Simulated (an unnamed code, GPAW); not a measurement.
# Accuracy in the optics of ZnCl2 (model structure), part 2 of 2

Settings are changed, step by step, from a base run on ZnCl2 (model structure). The cell was made here by substitution or stacking, whether or not such a phase is known. The cell is first relaxed with the unnamed code.

GPAW 26.7.0; DFT, RPBE, plane-wave PAW (GPAW data sets), scalar-relativistic, RPA, optical limit.

So far. Step 3 (Ground state): There is a gap, 4.20 eV on this mesh (points off the mesh can give less), so no carriers' term is needed. Step 7 (Tetrahedron sum): The static polarisability hardly moves (0.7922 to 0.7910 Å).

## (8) Broadening, 0.5 eV

Only the lines' width or shape changes, not the transitions.

df.py reads:

```python
from gpaw.response.df import DielectricFunction

df = DielectricFunction('full.gpw', frequencies={'type': 'nonlinear', 'domega0': 0.03, 'omega2': 8},
                        ecut=30,
                        eta=0.5,
                        nbands=56,
                        truncation='2D',
                        txt='df.txt')
for direction in ['x']:
    df.get_polarizability(xc='RPA', direction=direction, filename=f'df_{direction}.csv')
```

The run is started by

```console
$ OMP_NUM_THREADS=1 python df.py
```

Numbers of over 12 decimals in the logs are rounded to 6 here.

The program printed:

```text
Using integrator: PointIntegrator
NonLinearFrequencyDescriptor(from 0.000 to 35.512 eV, 418 points)
Nonperiodic BCs:  [False False  True]
Using integrator: PointIntegrator
NonLinearFrequencyDescriptor(from 0.000 to 35.512 eV, 418 points)
Nonperiodic BCs:  [False False  True]

Calculating chi0 body with:
    Ground state adapter containing:
    Number of spins: 1
    Number of kpoints: 324
    Number of irreducible kpoints: 55
    Number of completely occupied states: 13
    Number of partially occupied states: 13

    Linear response parametrization:
    q_c: [0.0, 0.0, 0.0]
[...]
Calculating chi0 optical extensions with:
    Ground state adapter containing:
    Number of spins: 1
    Number of kpoints: 324
    Number of irreducible kpoints: 55
    Number of completely occupied states: 13
    Number of partially occupied states: 13

    Linear response parametrization:
    Number of frequency points: 418
    Planewave cutoff: 30.0
    Number of bands: 56
    Number of planewaves: 105
    Broadening (eta): 0.5
Integrating chi0 head and wings.

Symmetries of q_c:
    Direct symmetries (Uq -> q): 8
    Indirect symmetries (TUq -> q): 8
In total 16 allowed symmetries.

55 groups of equivalent kpoints. 83.024691% reduction.

Integral kind: spectral function wings
```

Numbers from this step:

| Item | Value |
| --- | --- |
| static polarisability along x | 0.7890 Å |
| strongest absorbance peak | 11.31 eV |
| peak absorbance | 6.365 % |

The absorbance of the free sheet has structure finer than the step of the table below, so its rows give means over 0.5 eV, whole bins alone (the curve runs from 0 to 17.9 eV). Peaks (eV: height): base run 6.12: 7.99, 6.49: 5.85, 8.64: 8.12, 9.82: 6.80, 10.52: 7.61, 11.48: 8.54, 13.00: 6.05; broadening, 0.5 eV 11.33: 6.36.

The runs together. Absorbance of the free sheet against photon energy; means over each step:

| photon energy (eV) | base run (%) | broadening, 0.5 eV (%) |
| --- | --- | --- |
| 0.5 | 2.3e-4 | 0.00226 |
| 1.0 | 9.0e-4 | 0.00885 |
| 1.5 | 0.00215 | 0.0211 |
| 2.0 | 0.00425 | 0.0415 |
| 2.5 | 0.00780 | 0.0755 |
| 3.0 | 0.0144 | 0.136 |
| 3.5 | 0.0304 | 0.260 |
| 4.0 | 0.233 | 0.562 |
| 4.5 | 1.29 | 1.08 |
| 5.0 | 1.51 | 1.61 |
| 5.5 | 2.15 | 2.39 |
| 6.0 | 5.57 | 3.40 |
| 6.5 | 3.52 | 3.46 |
| 7.0 | 2.72 | 3.33 |
| 7.5 | 4.00 | 3.79 |
| 8.0 | 4.56 | 4.44 |
| 8.5 | 6.65 | 5.05 |
| 9.0 | 4.58 | 5.08 |
| 9.5 | 5.72 | 5.34 |
| 10.0 | 6.11 | 5.73 |
| 10.5 | 6.79 | 6.06 |
| 11.0 | 6.77 | 6.28 |
| 11.5 | 7.70 | 6.25 |
| 12.0 | 5.20 | 5.64 |
| 12.5 | 5.02 | 5.26 |
| 13.0 | 5.45 | 5.26 |
| 13.5 | 5.83 | 5.24 |
| 14.0 | 5.04 | 4.90 |
| 14.5 | 4.63 | 4.46 |
| 15.0 | 3.70 | 3.99 |
| 15.5 | 3.25 | 3.59 |
| 16.0 | 3.02 | 3.39 |
| 16.5 | 3.22 | 3.31 |
| 17.0 | 2.92 | 3.25 |
| 17.5 | 3.25 | 3.30 |

The static polarisability goes from 0.792 to 0.789 Å.

## (9) Coarser mesh, 8×8×1

A change of the response mesh tests the sum over the zone.

This step: DFT, RPBE, plane-wave PAW (GPAW data sets), scalar-relativistic, bands at fixed density (GPAW 26.7.0).

nscf.py reads:

```python
from ase.dft.bandgap import bandgap
from gpaw import GPAW, FermiDirac

calc = GPAW('gs.gpw').fixed_density(kpts={'size': (8, 8, 1), 'gamma': True}, nbands=62, convergence={'bands': 56},
                                    occupations=FermiDirac(0.001), txt='nscf.txt')
print('gap (eV)', bandgap(calc, output=None)[0])
print('direct gap (eV)', bandgap(calc, direct=True, output=None)[0])
print('top band over the Fermi level (eV)', min(calc.get_eigenvalues(kpt=k)[55] for k in range(len(calc.get_ibz_k_points()))) - calc.get_fermi_level())
calc.write('full.gpw', mode='all')
```

The run is started by

```console
$ OMP_NUM_THREADS=1 python nscf.py
```

The program printed:

```text
Diagonalizing LCAO Hamiltonian
Converting LCAO to pw mode
convergence criteria:
- Maximum integral of absolute [eigenst]ate change: 4e-08 eV^2 / valence electron
maximum number of iterations: 150

SCF iterations
|iter     |      energy | eigst |  dens |
|iter:   1||             | +3.93 |       |
|iter:   2||             | +2.65 |       |
|iter:   3||             | +1.99 |       |
[...]
|iter:  14||             | -5.37 |       |
|iter:  15||             | -6.19 |       |
|iter:  16||             | -7.59c|       |
SCF steps: 16
  __  _  _
 | _ |_)|_||  |
 |__||  | ||/\| - 26.7.0

Versions:
  Python: 3.12.14
  ASE:    3.29.0
  Numpy:  2.5.5
  Scipy:  1.18.1
  Libxc:  7.0.0

Input parameters:
  mode=PW(ecut=500.0),
  convergence={'bands': 56},
  gpts=array([20, 20, 98]),
  kpts=MonkhorstPack(size=(8, 8, 1), gamma=True),
  maxiter=150,
  nbands=62,
  occupations=Occupations(name='fermi-dirac', width=0.001, fixmagmom=False),
  parallel={},
  xc=XC(name='RPBE')

--- standard output ---
gap (eV) 4.194857
direct gap (eV) 4.195293
top band over the Fermi level (eV) 17.943105
```

## (10) Dielectric function on the coarser mesh, 8×8×1

The spectrum is a sum over the zone, so the mesh is the first thing to converge.

This step: DFT, RPBE, plane-wave PAW (GPAW data sets), scalar-relativistic, RPA, optical limit (GPAW 26.7.0).

Changes to df.py since step 8:

```diff
@@ -4,3 +4,3 @@
                         ecut=30,
-                        eta=0.5,
+                        eta=0.05,
                         nbands=56,
```

The run is started by

```console
$ OMP_NUM_THREADS=1 python df.py
```

The program printed:

```text
Using integrator: PointIntegrator
NonLinearFrequencyDescriptor(from 0.000 to 35.271 eV, 417 points)
Nonperiodic BCs:  [False False  True]
Using integrator: PointIntegrator
NonLinearFrequencyDescriptor(from 0.000 to 35.271 eV, 417 points)
Nonperiodic BCs:  [False False  True]

Calculating chi0 body with:
    Ground state adapter containing:
    Number of spins: 1
    Number of kpoints: 64
    Number of irreducible kpoints: 15
    Number of completely occupied states: 13
    Number of partially occupied states: 13

    Linear response parametrization:
    q_c: [0.0, 0.0, 0.0]
[...]
Calculating chi0 optical extensions with:
    Ground state adapter containing:
    Number of spins: 1
    Number of kpoints: 64
    Number of irreducible kpoints: 15
    Number of completely occupied states: 13
    Number of partially occupied states: 13

    Linear response parametrization:
    Number of frequency points: 417
    Planewave cutoff: 30.0
    Number of bands: 56
    Number of planewaves: 105
    Broadening (eta): 0.05
Integrating chi0 head and wings.

Symmetries of q_c:
    Direct symmetries (Uq -> q): 8
    Indirect symmetries (TUq -> q): 8
In total 16 allowed symmetries.

15 groups of equivalent kpoints. 76.5625% reduction.

Integral kind: spectral function wings
```

Numbers from this step:

* static polarisability along x: 0.7924 Å

The sum runs over mesh points 0.21 Å⁻¹ apart with no interpolation, so peaks are partly noise of the mesh and static values carry its error.

The absorbance of the free sheet has structure finer than the step of the table below, so its rows give means over 0.5 eV, whole bins alone (the curve runs from 0 to 17.9 eV). Peaks (eV: height): base run 6.12: 7.99, 6.49: 5.85, 8.64: 8.12, 9.82: 6.80, 10.52: 7.61, 11.48: 8.54, 13.00: 6.05; dielectric function on the coarser mesh, 8×8×1 5.97: 9.15, 6.60: 8.21, 8.77: 8.25, 9.89: 7.70, 10.59: 9.24, 11.63: 9.22, 13.34: 6.93.

The runs together. Absorbance of the free sheet against photon energy; means over each step:

| photon energy (eV) | base run (%) | dielectric function on the coarser mesh, 8×8×1 (%) |
| --- | --- | --- |
| 0.5 | 2.3e-4 | 2.3e-4 |
| 1.0 | 9.0e-4 | 9.0e-4 |
| 1.5 | 0.00215 | 0.00215 |
| 2.0 | 0.00425 | 0.00426 |
| 2.5 | 0.00780 | 0.00784 |
| 3.0 | 0.0144 | 0.0145 |
| 3.5 | 0.0304 | 0.0312 |
| 4.0 | 0.233 | 0.324 |
| 4.5 | 1.29 | 1.10 |
| 5.0 | 1.51 | 1.57 |
| 5.5 | 2.15 | 2.30 |
| 6.0 | 5.57 | 4.96 |
| 6.5 | 3.52 | 4.57 |
| 7.0 | 2.72 | 2.15 |
| 7.5 | 4.00 | 3.88 |
| 8.0 | 4.56 | 4.63 |
| 8.5 | 6.65 | 6.69 |
| 9.0 | 4.58 | 4.44 |
| 9.5 | 5.72 | 5.68 |
| 10.0 | 6.11 | 6.10 |
| 10.5 | 6.79 | 7.14 |
| 11.0 | 6.77 | 6.61 |
| 11.5 | 7.70 | 7.57 |
| 12.0 | 5.20 | 5.24 |
| 12.5 | 5.02 | 5.02 |
| 13.0 | 5.45 | 5.29 |
| 13.5 | 5.83 | 5.92 |
| 14.0 | 5.04 | 5.14 |
| 14.5 | 4.63 | 4.54 |
| 15.0 | 3.70 | 3.78 |
| 15.5 | 3.25 | 3.16 |
| 16.0 | 3.02 | 2.96 |
| 16.5 | 3.22 | 3.28 |
| 17.0 | 2.92 | 2.97 |
| 17.5 | 3.25 | 3.33 |

The static polarisability stays at 0.792 Å.

## (11) Result

Missteps, static runs and runs along another axis are left out of this table.

The series side by side:

| no. | run | static polarisability along x (Å) |
| --- | --- | --- |
| 1 | dielectric function, RPA | 0.7922 |
| 2 | tetrahedron sum | 0.7910 |
| 3 | broadening, 0.5 eV | 0.7890 |
| 4 | dielectric function on the coarser mesh, 8×8×1 | 0.7924 |

## (12) Results

| Quantity | Value |
| --- | --- |
| static polarisability along x | 0.792 Å |

What this shows: The static polarisability changes by under 1 % in “broadening, 0.5 eV”, “tetrahedron sum” and “dielectric function on the coarser mesh, 8×8×1”. On the mesh the gap is 4.19 eV and the least direct gap 4.20 eV. Excitons and phonon-assisted transitions are missing; RPBE gaps are as a rule too small, which pulls the onset down and the polarisability up. The curves end at 18 eV, about where the summed bands run out. GPAW gives the polarisability directly, with the Coulomb interaction cut off across the sheet. In this version of GPAW the matrix elements of the optical limit are incomplete, which can lower ε − 1 by up to a tenth where first-row anions or d states rule, and shift it by more in d metals. In the base run the sum runs over mesh points 0.09 Å⁻¹ apart with no interpolation, so peaks are partly noise of the mesh and static values carry its error.

[Machine, clock and banner lines and Python warnings are left out of the logs.]

[Logs are printed without paths, hosts, clocks, repeated set-up lines and the standing remarks that a program may print on its own settings, such as how far it seeks lower states.]

[Hosts, paths, dates, database ids (printed as entryN), source tags and the programs' standing remarks are cut or masked in the printed files.]
